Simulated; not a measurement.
# Charge state 0 of Li_K in KBr (Fm-3m)

How does the lattice of KBr (Fm-3m) respond to Li_K at charge 0, and which states lie at the filling edge? The model is a cell of 64 host atoms with 1 K taken out and 1 Li put in.

Program: an electronic-structure code. Level of theory: plane-wave PAW DFT, PBE; relaxation and single points of a defect supercell. Results are calculated unless marked as measured.

## (1) The starting structure

The cell holds 64 atoms: 31 K, 32 Br and 1 Li. Cell: a = 13.402 Å, b = 13.402 Å, c = 13.402 Å, α = 90.0°, β = 90.0°, γ = 90.0°. It derives from KBr (space group Fm-3m). Nearest the centre at fractional (0.500, 0.500, 0.500): Li57 at 0.00 Å, Br63 at 3.35 Å, Br62 at 3.35 Å, Br61 at 3.35 Å, Br31 at 3.35 Å, Br46 at 3.35 Å, Br53 at 3.35 Å, K28 at 4.74 Å.

As a file:

```xyz
64
Lattice="13.4017 0.0000 0.0000 0.0000 13.4017 0.0000 0.0000 0.0000 13.4017" Properties=species:S:1:pos:R:3 pbc="T T T"
K     0.0000    0.0000    0.0000
K     0.0000    3.3504    3.3504
K     3.3504    0.0000    3.3504
K     3.3504    3.3504    0.0000
Br    0.0000    0.0000    3.3504
Br    0.0000    3.3504    0.0000
Br    3.3504    0.0000    0.0000
Br    3.3504    3.3504    3.3504
K     0.0000    0.0000    6.7009
K     0.0000    3.3504   10.0513
K     3.3504    0.0000   10.0513
K     3.3504    3.3504    6.7009
Br    0.0000    0.0000   10.0513
Br    0.0000    3.3504    6.7009
Br    3.3504    0.0000    6.7009
Br    3.3504    3.3504   10.0513
K     0.0000    6.7009    0.0000
K     0.0000   10.0513    3.3504
K     3.3504    6.7009    3.3504
K     3.3504   10.0513    0.0000
Br    0.0000    6.7009    3.3504
Br    0.0000   10.0513    0.0000
Br    3.3504    6.7009    0.0000
Br    3.3504   10.0513    3.3504
K     0.0000    6.7009    6.7009
K     0.0000   10.0513   10.0513
K     3.3504    6.7009   10.0513
K     3.3504   10.0513    6.7009
Br    0.0000    6.7009   10.0513
Br    0.0000   10.0513    6.7009
Br    3.3504    6.7009    6.7009
Br    3.3504   10.0513   10.0513
K     6.7009    0.0000    0.0000
K     6.7009    3.3504    3.3504
K    10.0513    0.0000    3.3504
K    10.0513    3.3504    0.0000
Br    6.7009    0.0000    3.3504
Br    6.7009    3.3504    0.0000
Br   10.0513    0.0000    0.0000
Br   10.0513    3.3504    3.3504
K     6.7009    0.0000    6.7009
K     6.7009    3.3504   10.0513
K    10.0513    0.0000   10.0513
K    10.0513    3.3504    6.7009
Br    6.7009    0.0000   10.0513
Br    6.7009    3.3504    6.7009
Br   10.0513    0.0000    6.7009
Br   10.0513    3.3504   10.0513
K     6.7009    6.7009    0.0000
K     6.7009   10.0513    3.3504
K    10.0513    6.7009    3.3504
K    10.0513   10.0513    0.0000
Br    6.7009    6.7009    3.3504
Br    6.7009   10.0513    0.0000
Br   10.0513    6.7009    0.0000
Br   10.0513   10.0513    3.3504
Li    6.7009    6.7009    6.7009
K     6.7009   10.0513   10.0513
K    10.0513    6.7009   10.0513
K    10.0513   10.0513    6.7009
Br    6.7009    6.7009   10.0513
Br    6.7009   10.0513    6.7009
Br   10.0513    6.7009    6.7009
Br   10.0513   10.0513   10.0513
```

Screening for the image-charge correction: ε∞ = 2.50, ε0 = 5.66, from a response run on this crystal (DFPT, PBE) at that run's own cell.

The cell's shortest repeat is 13.4 Å.

## (2) Relaxing the atoms, PBE

Each atom starts 0.03 Å or so off its site in a random direction: a symmetric start keeps its symmetry, and would miss off-centre moves and Jahn–Teller distortions. Forces are taken at the zone centre alone.

Contents of q0.relax_smeared/input.yaml:

```yaml
crystal:
  lattice:
    - [6.70085131, 0.0, 0.0]
    - [0.0, 6.70085131, 0.0]
    - [0.0, 0.0, 6.70085131]
  atoms:
    - { symbol: K, position: [0.0, 0.0, 0.0] }
    - { symbol: K, position: [0.0, 0.5, 0.5] }
    - { symbol: K, position: [0.5, 0.0, 0.5] }
    - { symbol: K, position: [0.5, 0.5, 0.0] }
    - { symbol: Br, position: [0.0, 0.0, 0.5] }
    - { symbol: Br, position: [0.0, 0.5, 0.0] }
    - { symbol: Br, position: [0.5, 0.0, 0.0] }
    - { symbol: Br, position: [0.5, 0.5, 0.5] }
  supercell: [2, 2, 2]
  defects: [{ substitution: { at: 56, symbol: Li } }]
basis:
  ecutwfc: 420
  xc_grid: 2
hamiltonian:
  xc: pbe
  pseudopotentials: { kind: paw, paw: { folder: soft_1 } }
kpoints:
  mp_grid: { grid: [1, 1, 1] }
scf:
  occupations: { method: fermi_dirac, width: 0.01 }
  max_iter: 60
output:
  forces: true
  charged_corrections: { epsilon: 2.5, static_epsilon: 5.66 }
relax:
  f_tol: 0.008
  max_steps: 80
  random_displacement: { amplitude: 0.03, seed: 5 }
checkpoint:
  write: "../q0.relax_smeared.run"
  compress: false
  write_wavefunctions: true
  write_every: 100000
```

On the command line:

```console
$ dft run input.yaml --threads 4 --pin off --max-ram 7536MiB --backend cpu --events-out ev --progress --plain --runs-dir out
```

Numbers of over 12 decimals in the logs are rounded to 6 here.

Output:

```text
[... repeated set-up lines and file paths are left out, and long positions are rounded to six places ...]
Engine: dft, aarch64-unknown-linux-gnu
Pseudopotentials: kind: paw
Pseudopotential: K, paw, valence charge 9, recommended cutoff 420 eV (normal), soft_1/K.paw
Pseudopotential: Br, paw, valence charge 7, recommended cutoff 420 eV (normal), soft_1/Br.paw
Pseudopotential: Li, paw, valence charge 3, recommended cutoff 420 eV (normal), soft_1/Li.paw
Functional definition: PBE
  parameter kappa = 0.804
  parameter beta = 0.066725
  exchange = pbe_x(kappa = kappa, mu = beta*pi^2/3)
  correlation = pbe_c(beta = beta)
Crystal: 64 atoms, lattice volume = 2407.021 Å³
Basis set: ecut = 420 eV, 47089 PW (Γ), exchange–correlation on 180×180×180 points (8 copies of the dense FFT grid, shifted against one another)
Bands: 317, of which v1, the nominal top of the filled ones, is band 253 counted from 1 (252 counted from 0)
Symmetry: 1 space group operations
k-points: 1
Non-local potential: K, projectors of the file, l = 0: 3, l = 1: 2, l = 2: 2
Non-local potential: Br, projectors of the file, l = 0: 2, l = 1: 2, l = 2: 2
Non-local potential: Li, projectors of the file, l = 0: 3, l = 1: 2, l = 2: 1
PAW form: soft (Blöchl's): semilocal exchange-correlation on the pseudo side does not see the compensation charge
PAW one-centre angular grid: K, 110 points (default); XC on 64 Gauss nodes
PAW one-centre angular grid: Br, 110 points (default); XC on 64 Gauss nodes
PAW one-centre angular grid: Li, 110 points (default); XC on 96 Gauss nodes
Initial density: superposition of atomic densities (chi_scale 0.1, normalization cell, long waves kept (reshape's long-wave potential 0.16 eV rms))
Initial wavefunctions: pseudopotential atomic-orbital guess
Functional: x = pbe(κ = 0.804, μ = 0.219515), c = pbe(β = 0.066725)
SCF iter   1: F=—  HF=-137071.716247 eV  |F-HF|=—  |Δ(HF+E_count)|=         —  Δρ=3.50e-2  dr2=5.05e1  ethr=3.10e-3  ⟨swp⟩=6.0  Hψ=1371  notcnv=0  defer=32
preconditioner: auto → Resta (q_TF=auto, 2.104 Å⁻¹)  ε∞=2.3  [insulator: Δε(μ)=2.980 eV  Ē_g=13.808 eV  σ=0.010 eV  W_gap=1.00  n_scr=388 (ndim 8)  ℏωp=15.9 eV  f_vac=0.000  D(μ)=0.00/eV (n_scr^D=0)  ε∞_Penn≈2.3]
SCF iter   2: F=—  HF=-137052.216218 eV  |F-HF|=—  |Δ(HF+E_count)|=    1.95e1  Δρ=1.09e-2  dr2=6.27e0  ethr=3.10e-3  ⟨swp⟩=3.0  Hψ=630  notcnv=0  defer=57
SCF iter   3: F=—  HF=-137049.935891 eV  |F-HF|=—  |Δ(HF+E_count)|=    2.28e0  Δρ=4.33e-3  dr2=6.42e-1  ethr=1.24e-3  ⟨swp⟩=4.0  Hψ=526  notcnv=0  defer=57
SCF iter   4: F=—  HF=-137050.052280 eV  |F-HF|=—  |Δ(HF+E_count)|=   1.16e-1  Δρ=8.59e-4  dr2=3.84e-2  ethr=1.27e-4  ⟨swp⟩=5.0  Hψ=530  notcnv=0  defer=57
SCF iter   5: F=—  HF=-137050.069981 eV  |F-HF|=—  |Δ(HF+E_count)|=   1.77e-2  Δρ=2.76e-4  dr2=2.93e-3  ethr=7.59e-6  ⟨swp⟩=3.0  Hψ=595  notcnv=0  defer=57
SCF iter   6: F=—  HF=-137050.075839 eV  |F-HF|=—  |Δ(HF+E_count)|=   5.86e-3  Δρ=8.52e-5  dr2=2.17e-4  ethr=5.79e-7  ⟨swp⟩=2.0  Hψ=488  notcnv=0  defer=57
SCF iter   7: F=—  HF=-137050.076265 eV  |F-HF|=—  |Δ(HF+E_count)|=   4.25e-4  Δρ=2.31e-5  dr2=1.39e-5  ethr=4.29e-8  ⟨swp⟩=2.0  Hψ=520  notcnv=0  defer=57
SCF iter   8: F=-137050.076295 eV  HF=-137050.076294 eV  |F-HF|=1.40e-6  |Δ(HF+E_count)|=   2.90e-5  Δρ=4.12e-6  dr2=5.07e-7  ethr=3.16e-10  ⟨swp⟩=4.0  Hψ=1046  notcnv=0
SCF 1 converged in 8 iterations: F = -137050.076295 eV  dr2 = 5.07e-7
  greatest PAW one-centre occupation: 1.000 electrons in one spin orbital (limit 2), on the Li atom at site 56 (counted from 0), in its partial waves of l = 0
relax step   1: F+E_penalty+E_count = -137050.07629507 eV  Δ(F+E_penalty+E_count) = +0.000e0 eV  max|allowed force component| = 2.939e-1 eV/Å  Δτ_max = 0.0000 Å  (8 SCF iters, dr2 threshold 1.60e-6 eV, accepted)
[... the SCF cycles and remarks between the steps are left out from here to the last step ...]
relax step   2: F+E_penalty+E_count = -137050.25329338 eV  Δ(F+E_penalty+E_count) = -1.770e-1 eV  max|allowed force component| = 1.423e-1 eV/Å  Δτ_max = 0.1327 Å  (5 SCF iters, dr2 threshold 5.40e-6 eV, accepted)
relax step   3: F+E_penalty+E_count = -137050.32488350 eV  Δ(F+E_penalty+E_count) = -7.159e-2 eV  max|allowed force component| = 2.800e-2 eV/Å  Δτ_max = 0.1519 Å  (6 SCF iters, dr2 threshold 1.26e-6 eV, accepted)
relax step   4: F+E_penalty+E_count = -137050.32742376 eV  Δ(F+E_penalty+E_count) = -2.540e-3 eV  max|allowed force component| = 3.192e-2 eV/Å  Δτ_max = 0.0312 Å  (6 SCF iters, accepted)
relax step   5: F+E_penalty+E_count = -137050.33553446 eV  Δ(F+E_penalty+E_count) = -8.111e-3 eV  max|allowed force component| = 7.004e-2 eV/Å  Δτ_max = 0.1155 Å  (6 SCF iters, accepted)
relax step   6: F+E_penalty+E_count = -137050.35155662 eV  Δ(F+E_penalty+E_count) = -1.602e-2 eV  max|allowed force component| = 9.777e-2 eV/Å  Δτ_max = 0.1329 Å  (4 SCF iters, dr2 threshold 4.91e-6 eV, accepted)
relax step   7: F+E_penalty+E_count = -137050.37151360 eV  Δ(F+E_penalty+E_count) = -1.996e-2 eV  max|allowed force component| = 9.723e-2 eV/Å  Δτ_max = 0.1281 Å  (4 SCF iters, dr2 threshold 9.56e-6 eV, accepted)
relax step   8: F+E_penalty+E_count = -137050.40125245 eV  Δ(F+E_penalty+E_count) = -2.974e-2 eV  max|allowed force component| = 5.581e-2 eV/Å  Δτ_max = 0.1951 Å  (5 SCF iters, dr2 threshold 9.35e-6 eV, accepted)
relax step   9: F+E_penalty+E_count = -137050.42600558 eV  Δ(F+E_penalty+E_count) = -2.475e-2 eV  max|allowed force component| = 1.121e-1 eV/Å  Δτ_max = 0.2000 Å  (6 SCF iters, dr2 threshold 1.03e-6 eV, accepted)
relax step  10: F+E_penalty+E_count = -137050.45968991 eV  Δ(F+E_penalty+E_count) = -3.368e-2 eV  max|allowed force component| = 6.149e-2 eV/Å  Δτ_max = 0.2000 Å  (5 SCF iters, dr2 threshold 4.14e-6 eV, accepted)
relax step  11: F+E_penalty+E_count = -137050.45844445 eV  Δ(F+E_penalty+E_count) = +1.245e-3 eV  max|allowed force component| = 1.383e-1 eV/Å  Δτ_max = 0.1940 Å  (5 SCF iters, dr2 threshold 1.14e-6 eV, rejected (line search))
relax step  12: F+E_penalty+E_count = -137050.46676286 eV  Δ(F+E_penalty+E_count) = -7.073e-3 eV  max|allowed force component| = 1.280e-2 eV/Å  Δτ_max = 0.0970 Å  (6 SCF iters, accepted)
relax step  13: F+E_penalty+E_count = -137050.46732873 eV  Δ(F+E_penalty+E_count) = -5.659e-4 eV  max|allowed force component| = 2.823e-3 eV/Å  Δτ_max = 0.0298 Å  (6 SCF iters, accepted)
SCF iter   1: F=—  HF=-137050.467805 eV  |F-HF|=—  |Δ(HF+E_count)|=         —  Δρ=1.24e-4  dr2=4.09e-4  ethr=7.53e-7  ⟨swp⟩=5.0  Hψ=887  notcnv=0  defer=56
SCF iter   2: F=—  HF=-137050.467727 eV  |F-HF|=—  |Δ(HF+E_count)|=   7.84e-5  Δρ=5.04e-5  dr2=5.08e-5  ethr=8.08e-8  ⟨swp⟩=2.0  Hψ=617  notcnv=0  defer=56
SCF iter   3: F=—  HF=-137050.467370 eV  |F-HF|=—  |Δ(HF+E_count)|=   3.56e-4  Δρ=1.52e-5  dr2=4.33e-6  ethr=1.00e-8  ⟨swp⟩=2.0  Hψ=513  notcnv=0  defer=56
SCF iter   4: F=—  HF=-137050.467374 eV  |F-HF|=—  |Δ(HF+E_count)|=   4.05e-6  Δρ=2.45e-6  dr2=2.05e-7  ethr=8.56e-10  ⟨swp⟩=2.0  Hψ=513  notcnv=0  defer=56
SCF iter   5: F=-137050.467375 eV  HF=-137050.467375 eV  |F-HF|=3.73e-8  |Δ(HF+E_count)|=   9.46e-8  Δρ=8.14e-7  dr2=1.62e-8  ethr=1.26e-11  ⟨swp⟩=4.0  Hψ=1045  notcnv=0
SCF 14 converged in 5 iterations: F = -137050.467375 eV  dr2 = 1.62e-8
relax step  14: F+E_penalty+E_count = -137050.46737456 eV  Δ(F+E_penalty+E_count) = -4.584e-5 eV  max|allowed force component| = 1.368e-3 eV/Å  Δτ_max = 0.0136 Å  (5 SCF iters, accepted)
NSCF: frozen V_eff on 1 k-points
the band table was solved once a step of the walk had ended and its energy, with any forces and stress, was formed, with the checks that follow a solve (1296 applications of the Hamiltonian). They found nothing against the state; [...]
SCF converged after 5 iterations
Free energy (F): -137050.467375 eV
Harris-Foulkes:  -137050.467375 eV  (|F-HF|=3.73e-8)
Internal energy: -137050.467375 eV  (E = F + TS)
E sigma→0 (E₀):  -137050.467375 eV
Fermi energy:    2.890164 eV
--- Per-component energies (eV) ---
  E_band       = -4448.657330
  E_kinetic    = 12144.964444
  E_local      = -26619.154665  (includes V_loc(G=0)·N_el)
  E_nonlocal   = 2013.267559
  E_hartree    = 8875.985035
  E_xc         = -10532.425737
  E_vxc        = -8651.866871  (∫ρ·V_xc dr)
  E_paw        = -98301.744919  (= ΣΔE_a)
  E_vpaw       = -1087.838522  (= ΣTr[D̂ρ^β])
  E_aug_tail   = 0.000072  (compensation charges beyond the density's cutoff)
  E_ewald      = -24631.359162
  E_smearing   = -0.000000  (= −TS)
  E_closure    = 0.000000  (closes the sum)
  Σ components = -137050.467375   (vs F -137050.467375, Δ=0.00e0)
--- Forces (eV/Å), atoms counted from 1 ---
  atom   1  K     -0.00003726    -0.00011743     0.00013694
  atom   2  K     -0.00003255    -0.00010994     0.00026574
  [... 9 atoms left out ...]
  atom  12  K     -0.00108651    -0.00051282     0.00003177
  [... 18 atoms left out ...]
  atom  31  Br     0.00095288    -0.00046362     0.00071588
  [... 2 atoms left out ...]
  atom  34  K      0.00017618    -0.00030837    -0.00063789
  [... 7 atoms left out ...]
  atom  42  K     -0.00028292    -0.00080808     0.00080697
  [... 3 atoms left out ...]
  atom  46  Br     0.00024883    -0.00025960     0.00002517
  [... 6 atoms left out ...]
  atom  53  Br     0.00017255    -0.00031176     0.00065632
  [... 3 atoms left out ...]
  atom  57  Li    -0.00079636     0.00111664    -0.00109943
  [... 3 atoms left out ...]
  atom  61  Br     0.00020433     0.00005461     0.00029679
  atom  62  Br     0.00008495    -0.00099320     0.00033252
  atom  63  Br    -0.00136729    -0.00033852     0.00040512
  [... 1 atom left out ...]
  max |Σ_I F_I| component: 3.26e-5 eV/Å
--- Band table (eV) ---
  k-point 0: bands = ["-43.7236", "-27.2338", "-27.2329", "-27.2326", [... 309 left out ...] "8.3948", "8.3949", "8.5409", "8.6869"]
--- Relaxed structure (14 steps of the walk, 13 accepted, 0 SCFs on fresh bases) ---
  F+E_penalty+E_count = -137050.46737456 eV   max|allowed force component| = 1.368e-3 eV/Å
  atoms:
    - { symbol: K, position: [-3.371022748481364e-5, -8.985771651011084e-5, -0.000112] }
    - { symbol: K, position: [-0.000234, 0.250742, 0.249702] }
    [... 9 atoms left out ...]
    - { symbol: K, position: [0.246748, 0.246672, 0.499638] }
    [... 18 atoms left out ...]
    - { symbol: Br, position: [0.272965, 0.495674, 0.504108] }
    [... 2 atoms left out ...]
    - { symbol: K, position: [0.500292, 0.256346, 0.249779] }
    [... 7 atoms left out ...]
    - { symbol: K, position: [0.500226, 0.246672, 0.753118] }
    [... 3 atoms left out ...]
    - { symbol: Br, position: [0.495721, 0.272921, 0.504134] }
    [... 6 atoms left out ...]
    - { symbol: Br, position: [0.501109, 0.501062, 0.240626] }
    [... 3 atoms left out ...]
    - { symbol: Li, position: [0.454358, 0.454250, 0.545543] }
    [... 3 atoms left out ...]
    - { symbol: Br, position: [0.495723, 0.495658, 0.726881] }
    - { symbol: Br, position: [0.501107, 0.759174, 0.498737] }
    - { symbol: Br, position: [0.759246, 0.501063, 0.498728] }
    [... 1 atom left out ...]
```

It took 2.9 min on 4 threads of Arm Neoverse V2, shared host; peak memory 2.4 GiB; 11 min of CPU time.

The steps of the relaxation:

```csv
step,energy less that of the first step (eV),largest force component (eV/Å)
1,0.0000,0.2939
2,-0.1770,0.1423
3,-0.2486,0.0280
4,-0.2511,0.0319
5,-0.2592,0.0700
6,-0.2753,0.0978
7,-0.2952,0.0972
8,-0.3250,0.0558
9,-0.3497,0.1121
10,-0.3834,0.0615
11,-0.3821,0.1383
12,-0.3905,0.0128
13,-0.3910,0.0028
14,-0.3911,0.0014
```

Relaxation step 11 was tried and not accepted.

The atoms that moved most (Å, from the sites as typed, ahead of the random displacement, the mean shift of all atoms taken out):

```csv
atom,dx,dy,dz,length
Li57,-0.613,-0.613,0.613,1.062
Br46,-0.058,0.307,0.058,0.318
Br61,-0.058,-0.058,-0.307,0.318
Br31,0.307,-0.058,0.058,0.318
Br63,0.123,0.014,-0.014,0.124
Br62,0.014,0.123,-0.014,0.124
Br53,0.014,0.014,-0.123,0.124
K34,0.003,0.085,0.000,0.085
```

The largest force component ends at 0.0014 eV/Å, within the tolerance of 0.008 eV/Å. The energy fell by 0.39 eV, counted from the randomly displaced start.

Neighbours of Li57 at the end:

```csv
atom,distance (Å)
Br46,2.554
Br61,2.554
Br31,2.555
K42,3.982
K27,3.982
K12,3.982
Br63,4.181
Br53,4.181
Br62,4.182
```

(Part 1 of 2 ends here.)

[Logs are printed without paths, hosts, clocks, repeated set-up lines and the standing remarks that a program may print on its own settings, such as how far it seeks lower states.]

[Hosts, paths, dates, database ids (printed as entryN), source tags and the programs' standing remarks are cut or masked in the printed files.]

[A defect's name tells the site on which it was built; relaxed atoms can leave that site.]

[For some hosts the program warned that the k-mesh of the response run may be too coarse for force constants and the static dielectric constant; such warnings are not shown here.]
